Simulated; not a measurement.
## MgO (Fm-3m), small polaron or free hole

Aim: find out whether an added hole stays on a pair of O atoms pulled together in MgO (Fm-3m) by distorting the lattice there, how its energy compares with the band edge, and how the answer depends on the level of theory. The model is a cell of 128 host atoms.

Method: plane-wave PAW DFT, PBE0 form with 0.309 exact exchange; relaxation of all atoms of a supercell at fixed charge in a uniform background; PAW set soft_1.

Most raw output is cut from this account.

In doubt: the hybrid run may have settled on a false gap or state (steps 2, 4), so the values of those runs are not to be relied on.

**1. Starting point**

The cell holds 128 atoms: 64 Mg and 64 O. Its edges and angles: a = 11.921 Å, b = 11.921 Å, c = 11.921 Å, α = 60.0°, β = 60.0°, γ = 60.0°. It derives from MgO (space group Fm-3m). Nearest the centre at fractional (0.250, 0.625, 0.375): O52 at 1.08 Å, O20 at 1.08 Å, Mg53 at 1.49 Å, Mg59 at 1.49 Å, O22 at 2.58 Å, O44 at 2.58 Å, O28 at 2.58 Å, Mg51 at 2.58 Å. The cell carries charge +1.

Screening for the image-charge correction: ε∞ = 3.24, ε0 = 10.37, computed on the host (DFPT, PBEsol).

The cell's shortest repeat is 11.9 Å.

The centre named in tables marks the trial (a pair of O atoms pulled together), and distances without another origin count from it. The distances above are those of the displaced start.

**2. Relaxation with the hole, PBE0 (α = 0.309)**

A share of exact exchange removes much of the self-interaction that would spread the carrier over the cell. Its share α is set to 1/ε∞ of the host. A carrier doesn't trap itself from the perfect lattice, where equivalent sites compete, so the atoms around the trial site start displaced and the spin starts there. The total moment is locked to that of one carrier.

Input file qp1_M1_trap.hrelax/input.yaml:

```yaml
crystal:
  lattice:
    - [0.0, 8.42973141, 8.42973141]
    - [8.42973141, 0.0, 8.42973141]
    - [8.42973141, 8.42973141, 0.0]
  atoms:
    - { symbol: Mg, position: [0.0, 0.0, 0.0] }
    - { symbol: O, position: [0.125, 0.125, 0.125] }
    - { symbol: Mg, position: [0.0, 0.0, 0.25] }
[... 1 atom line left out ...]
    - { symbol: Mg, position: [0.0, 0.0, 0.5] }
[... 6 atom lines left out ...]
    - { symbol: O, position: [0.125, 0.375, 0.375] }
[... 1 atom line left out ...]
    - { symbol: O, position: [0.125, 0.375, 0.625] }
[... 3 atom lines left out ...]
    - { symbol: O, position: [0.125, 0.625, 0.125] }
[... 1 atom line left out ...]
    - { symbol: O, position: [0.159165, 0.625, 0.375], spin: 0.5 }
    - { symbol: Mg, position: [0.0, 0.5, 0.5] }
    - { symbol: O, position: [0.125, 0.625, 0.625] }
    - { symbol: Mg, position: [0.0, 0.5, 0.75] }
[... 2 atom lines left out ...]
    - { symbol: O, position: [0.125, 0.875, 0.125] }
    - { symbol: Mg, position: [0.0, 0.75, 0.25] }
    - { symbol: O, position: [0.125, 0.875, 0.375] }
    - { symbol: Mg, position: [0.0, 0.75, 0.5] }
    - { symbol: O, position: [0.125, 0.875, 0.625] }
    - { symbol: Mg, position: [0.0, 0.75, 0.75] }
[... 1 atom line left out ...]
    - { symbol: Mg, position: [0.25, 0.0, 0.0] }
[... 1 atom line left out ...]
    - { symbol: Mg, position: [0.25, 0.0, 0.25] }
[... 6 atom lines left out ...]
    - { symbol: O, position: [0.375, 0.375, 0.125] }
[... 1 atom line left out ...]
    - { symbol: O, position: [0.375, 0.375, 0.375] }
    - { symbol: Mg, position: [0.25, 0.25, 0.5] }
    - { symbol: O, position: [0.375, 0.375, 0.625] }
    - { symbol: Mg, position: [0.25, 0.25, 0.75] }
[... 2 atom lines left out ...]
    - { symbol: O, position: [0.375, 0.625, 0.125] }
    - { symbol: Mg, position: [0.25, 0.5, 0.25] }
    - { symbol: O, position: [0.340835, 0.625, 0.375], spin: 0.5 }
    - { symbol: Mg, position: [0.25, 0.5, 0.5] }
    - { symbol: O, position: [0.375, 0.625, 0.625] }
    - { symbol: Mg, position: [0.25, 0.5, 0.75] }
[... 1 atom line left out ...]
    - { symbol: Mg, position: [0.25, 0.75, 0.0] }
    - { symbol: O, position: [0.375, 0.875, 0.125] }
    - { symbol: Mg, position: [0.25, 0.75, 0.25] }
    - { symbol: O, position: [0.375, 0.875, 0.375] }
    - { symbol: Mg, position: [0.25, 0.75, 0.5] }
[... 12 atom lines left out ...]
    - { symbol: O, position: [0.625, 0.375, 0.125] }
[... 1 atom line left out ...]
    - { symbol: O, position: [0.625, 0.375, 0.375] }
    - { symbol: Mg, position: [0.5, 0.25, 0.5] }
[... 4 atom lines left out ...]
    - { symbol: O, position: [0.625, 0.625, 0.125] }
    - { symbol: Mg, position: [0.5, 0.5, 0.25] }
[... 1 atom line left out ...]
    - { symbol: Mg, position: [0.5, 0.5, 0.5] }
[... 3 atom lines left out ...]
    - { symbol: Mg, position: [0.5, 0.75, 0.0] }
[... 1 atom line left out ...]
    - { symbol: Mg, position: [0.5, 0.75, 0.25] }
[... 24 atom lines left out ...]
    - { symbol: O, position: [0.875, 0.625, 0.375] }
[... 1 atom line left out ...]
    - { symbol: O, position: [0.875, 0.625, 0.625] }
[... 5 atom lines left out ...]
    - { symbol: O, position: [0.875, 0.875, 0.375] }
[... 1 atom line left out ...]
    - { symbol: O, position: [0.875, 0.875, 0.625] }
[... 1 atom line left out ...]
    - { symbol: O, position: [0.875, 0.875, 0.875] }
  host:
    repeats: [4, 4, 4]
    atoms:
      - { symbol: Mg, position: [0.0, 0.0, 0.0] }
      - { symbol: O, position: [0.5, 0.5, 0.5] }
total_charge: 1
basis:
  ecutwfc: 420
  xc_grid: 2
hamiltonian:
  xc: { preset: pbe0, exx: 0.309 }
  pseudopotentials: { kind: paw, paw: { folder: soft_1 } }
kpoints:
  mp_grid: { grid: [1, 1, 1] }
magnetization:
  spin_polarized: true
  initial_magnetization: 1
  spin_locking: { lock_magnetization: hard }
scf:
  occupations: { method: fixed }
  max_iter: 80
output:
  forces: true
  charged_corrections:
    epsilon: 3.24
    static_epsilon: 10.37
    defect_position: [0.25, 0.625, 0.375]
relax:
  f_tol: 0.03
  max_steps: 45
  random_displacement: { amplitude: 0.02, seed: 4082 }
checkpoint:
  write: "../qp1_M1_trap.hrelax.run"
  compress: false
  write_wavefunctions: true
  write_every: 100000
```

Started as:

```sh
dft run input.yaml --threads 32 --pin off --max-ram 84787MiB --backend cuda --events-out ev --progress --plain --runs-dir out --max-vram 78GiB
```

Elapsed: 4.5 min, on 1 × NVIDIA GB200 with 32 threads of Arm Neoverse V2, shared host; peak memory 2.7 GiB; 12 min of CPU time.

Step by step (22 of 23):

```tsv
step	energy less that of the first step (eV)	largest force component (eV/Å)
1	0.0000	3.4299
2	-1.4387	2.0143
3	-2.1007	0.8049
4	-2.2382	0.1894
5	-2.2508	0.0638
6	-2.2527	0.0284
7	-2.2532	0.0229
8	-2.2537	0.0271
9	-2.2473	0.1532
10	-2.2548	0.0359
11	-2.1926	0.3911
13	-2.2575	0.0404
14	-2.2594	0.0470
15	-2.2615	0.0563
16	-1.1749	2.0642
17	-2.2634	0.0492
18	-2.1718	0.4529
19	-2.2661	0.0415
20	-2.2394	0.2444
21	-2.2682	0.0242
22	-2.2684	0.0257
23	-2.2690	0.0079
```

Relaxation steps 9, 11, 16, 18, 20 were tried and not accepted.

The atoms that moved most (Å, from the sites as typed, ahead of the random displacement, the mean shift of all atoms taken out):

```tsv
atom	dx	dy	dz	length
O20	0.000	-0.285	-0.285	0.403
O52	0.000	0.239	0.239	0.339
Mg59	0.000	-0.039	0.090	0.098
Mg53	0.000	0.090	-0.039	0.098
Mg21	0.000	0.038	-0.090	0.098
Mg27	0.000	-0.090	0.038	0.098
O116	0.000	0.047	0.047	0.067
Mg51	-0.055	0.001	0.001	0.055
```

The moves above count from the input, in which the atoms at the trial site were already displaced.

Neighbours of the ideal centre at the end:

```tsv
atom	distance (Å)
O52	1.422
O20	1.485
Mg53	1.582
Mg59	1.582
O22	2.566
O28	2.566
O44	2.570
O50	2.571
Mg61	2.580
Mg83	2.584
Mg29	2.623
Mg51	2.628
```

Largest moments: 0.55 μB on O20, 0.13 μB on O52 and 0.12 μB on O116. The sizes of the moments in the atoms' spheres add to about 1.0 μB, shared by 3.1 atoms in effect, 91 % of it within 3.2 Å of the largest: the carrier is localised at or next to the trial site.

**3. The states that it is compared with**

Its energy has a meaning only beside the cell without the carrier and the carrier left in the undistorted cell, under the same functional.

Times on 1 × NVIDIA GB200 with 32 threads of Arm Neoverse V2, shared host:

```tsv
charge	start	kind	largest moment on one atom (μB)	time
0	ideal sites	relaxation	-	11 s
+1	ideal sites	single point, state in doubt	0.02	22 s
```

Distances from O20, which holds the largest moment, without and with the hole:

```tsv
atom	without (Å)	with (Å)	change (Å)
Mg27	2.11	2.20	0.09
Mg21	2.11	2.20	0.09
Mg29	2.11	2.16	0.05
Mg59	2.11	2.19	0.08
Mg51	2.11	2.16	0.05
Mg53	2.11	2.19	0.08
```

Among the unlike neighbours of O20, the distance changes most, or as much as any, to Mg27, from 2.11 to 2.20 Å.

**4. States in the gap, PBE0 (α = 0.309)**

A single point on the relaxed atoms asks for the levels and how far each is spread.

Input file qp1_M1_trap.hyb/input.yaml:

```yaml
crystal:
  checkpoint: "../qp1_M1_trap.hrelax.run"
  host: checkpoint
total_charge: 1
basis:
  ecutwfc: 420
  xc_grid: 2
hamiltonian:
  xc: { preset: pbe0, exx: 0.309 }
  pseudopotentials: { kind: paw, paw: { folder: soft_1 } }
kpoints:
  mp_grid: { grid: [1, 1, 1] }
magnetization:
  spin_polarized: true
  initial_magnetization: 1
  spin_locking: { lock_magnetization: hard }
scf:
  occupations: { method: fixed }
  max_iter: 80
output:
  forces: true
  charged_corrections:
    epsilon: 3.24
    static_epsilon: 10.37
    defect_position: [0.25, 0.625, 0.375]
  eigenvalues: true
  eigenstates: { localisation: true }
  efg: {}
checkpoint:
  read: "../qp1_M1_trap.hrelax.run"
  write: "../qp1_M1_trap.hyb.run"
  compress: false
  write_wavefunctions: true
  write_every: 100000
```

The job ended after 35 s (1 × NVIDIA GB200 with 32 threads; peak memory 2.6 GiB).

States next to the filling edge at the first k-point, on the run's own zero (eigenstates.tsv). The participation number counts the atoms that a state is spread over, of 128; bands count from 0.

```tsv
spin	band	energy (eV)	occupation	participation	largest share on	share
down	505	5.655	1.00	31.3	O4	0.06
down	506	5.655	1.00	41.1	O62	0.06
down	507	5.657	1.00	30.5	O62	0.06
down	508	5.945	1.00	59.1	O72	0.03
down	509	5.987	1.00	69.1	O72	0.02
down	510	5.989	1.00	68.7	O72	0.02
down	511	7.671	0.00	3.6	O20	0.50
down	512	13.827	0.00	127.6	O20	0.01
down	513	16.254	0.00	84.1	O20	0.03
down	514	16.297	0.00	86.8	O20	0.03
down	515	16.302	0.00	88.9	O14	0.02
up	506	5.633	1.00	29.1	O62	0.06
up	507	5.639	1.00	35.9	O4	0.06
up	508	5.641	1.00	32.2	O62	0.08
up	509	5.971	1.00	64.7	O72	0.02
up	510	5.979	1.00	68.2	O72	0.02
up	511	5.980	1.00	67.0	O72	0.02
up	512	13.821	0.00	127.5	O20	0.01
up	513	16.233	0.00	60.4	O20	0.06
up	514	16.268	0.00	65.6	O84	0.05
up	515	16.271	0.00	85.1	O116	0.03
up	516	16.296	0.00	88.8	O14	0.02
```

Under PBE0 form with 0.309 exact exchange at the zone centre alone, the highest filled state is spin down, spread over 69 of 128 atoms, and the lowest empty one, 1.68 eV above it, is spin down, spread over 4 of 128 atoms.

The largest moments in the atoms' spheres: O20 0.55, O52 0.13, O116 0.12, O84 0.03, O12 0.02, O118 0.02 μB.

Contact couplings A = (2/3) μ0 ge μB gN μN ρs / (2S h), for each element's most abundant magnetic isotope:

```tsv
atom	isotope	distance from the centre (Å)	contact spin density (e/Å³)	A (MHz)
O20	17O	1.49	0.356	-31.9
O52	17O	1.42	0.123	-11.0
O116	17O	4.40	0.116	-10.4
Mg59	25Mg	1.58	-0.123	5.0
Mg53	25Mg	1.58	-0.123	5.0
Mg21	25Mg	3.41	-0.121	4.9
Mg27	25Mg	3.41	-0.120	4.9
O84	17O	4.47	0.0263	-2.4
Mg29	25Mg	2.62	-0.0503	2.0
Mg51	25Mg	2.63	-0.0503	2.0
```

Uncorrected and at zero smearing, the relaxed cell lies 0.33 eV below the carrier in the undistorted cell.

This is not yet the binding energy: the image correction is missing, and with exact exchange at one k-point the spread carrier of the reference is itself shifted by a finite-cell term.

**5. Placing the level against the band edges**

A charged cell interacts with its images and has another zero of potential than the host, so place-levels corrects and aligns it with a run of the defect-free crystal.

Input file levels.hyb.yaml:

```yaml
host:
  run: host.hyb.run
states: [qp1_M1_trap.hyb.run, q0_ideal.hyb.run]
geometry_from:
  qp1_M1_trap.hyb.run: qp1_M1_trap.hrelax.run
  q0_ideal.hyb.run: q0_ideal.hrelax.run
chemical_potentials: {}
```

Started as:

```sh
dft place-levels levels.hyb.yaml -- --threads 32 --pin off --max-ram 84787MiB --backend cuda --max-vram 78GiB
```

It took 0.28 s on 32 threads.

Counted from the neutral cell, this state lies 0.33 eV below a free hole at the valence top.

**6. Koopmans check**

With the atoms held, the hole is filled again. If the energy is linear in the filling of the trapped state, its one-particle level equals the difference of the two total energies; the miss tells whether the cure for self-interaction is too weak or too strong.

Input file vertical.hyb.yaml:

```yaml
host:
  run: host.hyb.run
states: [qp1_M1_trap.hyb.run, q0_ideal.hyb.run]
geometry_from:
  qp1_M1_trap.hyb.run: qp1_M1_trap.hrelax.run
  q0_ideal.hyb.run: q0_ideal.hrelax.run
  qp1_M1_trap.hyb.at_q0.run: qp1_M1_trap.hrelax.run
chemical_potentials: {}
epsilon: 3.24
static_epsilon: 10.37
vertical:
  - { from: qp1_M1_trap.hyb.run, to: qp1_M1_trap.hyb.at_q0.run, alignment: { sites: { defect_position: [0.25, 0.625, 0.375] } } }
```

Started as:

```sh
dft place-levels vertical.hyb.yaml -- --threads 32 --pin off --max-ram 84787MiB --backend cuda --max-vram 78GiB
```

The job ended after 0.46 s (32 threads).

For the trial state:

```tsv
vertical level from total energies (eV)	its correction (eV)	one-particle level at charge +1 (eV)	at charge 0 (eV)
1.37	0.23	1.33	1.41
```

All above the valence top and corrected for the images. The level at charge +1 misses the vertical level by 0.04 eV, less than the image corrections that enter it (-0.36 eV on the one-particle level, 0.23 eV on the vertical one), so the test is rough.

**7. Relaxing again with PBEsol**

As a control, the same structure relaxes without exact exchange or U. The start is the structure of PBE0 (α = 0.309).

Input file qp1_M1_trap.semirelax/input.yaml:

```yaml
crystal:
  checkpoint: "../qp1_M1_trap.hrelax.run"
  host: checkpoint
total_charge: 1
basis:
  ecutwfc: 420
  xc_grid: 2
hamiltonian:
  xc: pbesol
  pseudopotentials: { kind: paw, paw: { folder: soft_1 }, xc_functional: pbe }
kpoints:
  mp_grid: { grid: [1, 1, 1] }
magnetization:
  spin_polarized: true
  initial_magnetization: 1
  spin_locking: { lock_magnetization: hard }
scf:
  occupations: { method: fermi_dirac, width: 0.01 }
  max_iter: 80
output:
  forces: true
  charged_corrections:
    epsilon: 3.24
    static_epsilon: 10.37
    defect_position: [0.25, 0.625, 0.375]
relax:
  f_tol: 0.02
  max_steps: 60
  escape_saddle: false
checkpoint:
  read: "../qp1_M1_trap.hrelax.run"
  write: "../qp1_M1_trap.semirelax.run"
  compress: false
  write_wavefunctions: true
  write_every: 100000
```

Started as:

```sh
dft run input.yaml --threads 32 --pin off --max-ram 84787MiB --backend cuda --events-out ev --progress --plain --runs-dir out --max-vram 78GiB
```

It took 7.8 s on 1 × NVIDIA GB200 with 32 threads; peak memory 1.8 GiB.

The relaxation took 4 steps and gained 0.42 eV.

From the single point at the end of this step. The sizes of the moments in the atoms' spheres add to about 1.0 μB, shared by more than 30 atoms in effect: the carrier has spread out.

No level is given here: the program refused to align this charged cell with the host.

**8. Atoms held, PBE0 (α = 0.1)**

With the atoms held, the share of exact exchange is changed, to see how the carrier and its level follow it.

Input file qp1_M1_trap.hyb2/input.yaml:

```yaml
crystal:
  checkpoint: "../qp1_M1_trap.hrelax.run"
  host: checkpoint
total_charge: 1
basis:
  ecutwfc: 420
  xc_grid: 2
hamiltonian:
  xc: { preset: pbe0, exx: 0.1 }
  pseudopotentials: { kind: paw, paw: { folder: soft_1 } }
kpoints:
  mp_grid: { grid: [1, 1, 1] }
magnetization:
  spin_polarized: true
  initial_magnetization: 1
  spin_locking: { lock_magnetization: hard }
scf:
  occupations: { method: fixed }
  max_iter: 80
output:
  forces: true
  charged_corrections:
    epsilon: 3.24
    static_epsilon: 10.37
    defect_position: [0.25, 0.625, 0.375]
  eigenvalues: true
  eigenstates: { localisation: true }
  efg: {}
checkpoint:
  read: "../qp1_M1_trap.hrelax.run"
  write: "../qp1_M1_trap.hyb2.run"
  compress: false
  write_wavefunctions: true
  write_every: 100000
```

Wall time 27 s (1 × NVIDIA GB200 with 32 threads); peak memory 2.6 GiB; 2.2 min of CPU time.

Largest moments: 0.26 μB on O20, 0.10 μB on O52 and 0.09 μB on O116. The sizes of the moments in the atoms' spheres add to about 1.0 μB, shared by about 10 atoms in effect, 68 % of it within 3.2 Å of the largest: partly localised.

Uncorrected, this state lies 0.24 eV above the carrier in the undistorted cell, so it isn't favoured at this level.

No level is given here: the program refused to align this charged cell with the host.

**9. All levels of theory side by side**

```tsv
level of theory	atoms	gap (eV)	atoms that share the moment	localised	energy against the free hole (eV)	Koopmans miss (eV)	time for the trial state
PBE0 (α = 0.309) †	relaxed	7.84	3.1	yes	-0.33	-0.04	5.1 min
PBEsol	relaxed	-	more than 30	no	-	-	12 s
PBE0 (α = 0.1) †	held	-	about 10	partly	-	-	27 s
```

† Here the hybrid relaxation or its single point carries a warning about the state that it reached (a narrow gap in its semilocal warm-up or between frontier levels), so a lower state with the carrier may exist.

**10. Results**

```yaml
carrier_localised_pbesol: no
state_found_lowest_state_in_doubt_pbe0: localised
```

What this shows: With PBE0 (α = 0.309) the hole is localised, on about 3 atoms, most on O20, and lies 0.33 eV below the free carrier: a stable small polaron at this level. The pair of the trial did not stay bound. The hybrid relaxation or its single point carries a warning about the state that it reached (a narrow gap in its semilocal warm-up or between frontier levels), so a lower state with the carrier may exist; the numbers describe the state found. Among the unlike neighbours of O20, the distance changes most, or as much as any, to Mg27, from 2.11 to 2.20 Å (PBE0 (α = 0.309)). The answer hangs on the method: localised after relaxing with PBE0 (α = 0.309), spread with PBEsol. Semilocal functionals favour spread carriers, so their answer alone decides nothing. PBE0 (α = 0.309) meets the Koopmans condition for the level at charge +1 within 0.04 eV, which is inside the error of levels at one k-point in a cell of this size. A relaxation step took 12 s with PBE0 (α = 0.309) and 1.9 s with PBEsol. The point with the carrier in the undistorted cell ran without the search for lower states. One trial site was relaxed, so another site or form can lie lower. What this leaves open: sampling at the zone centre alone can move energies of charged and open-shell states by tenths of an eV or more in cells of this size.

[Logs are printed without paths, hosts, clocks, repeated set-up lines and the standing remarks that a program may print on its own settings, such as how far it seeks lower states.]

[Hosts, paths, dates, database ids (printed as entryN), source tags and the programs' standing remarks are cut or masked in the printed files.]

[For some hosts the program warned that the k-mesh of the response run may be too coarse for force constants and the static dielectric constant; such warnings are not shown here.]
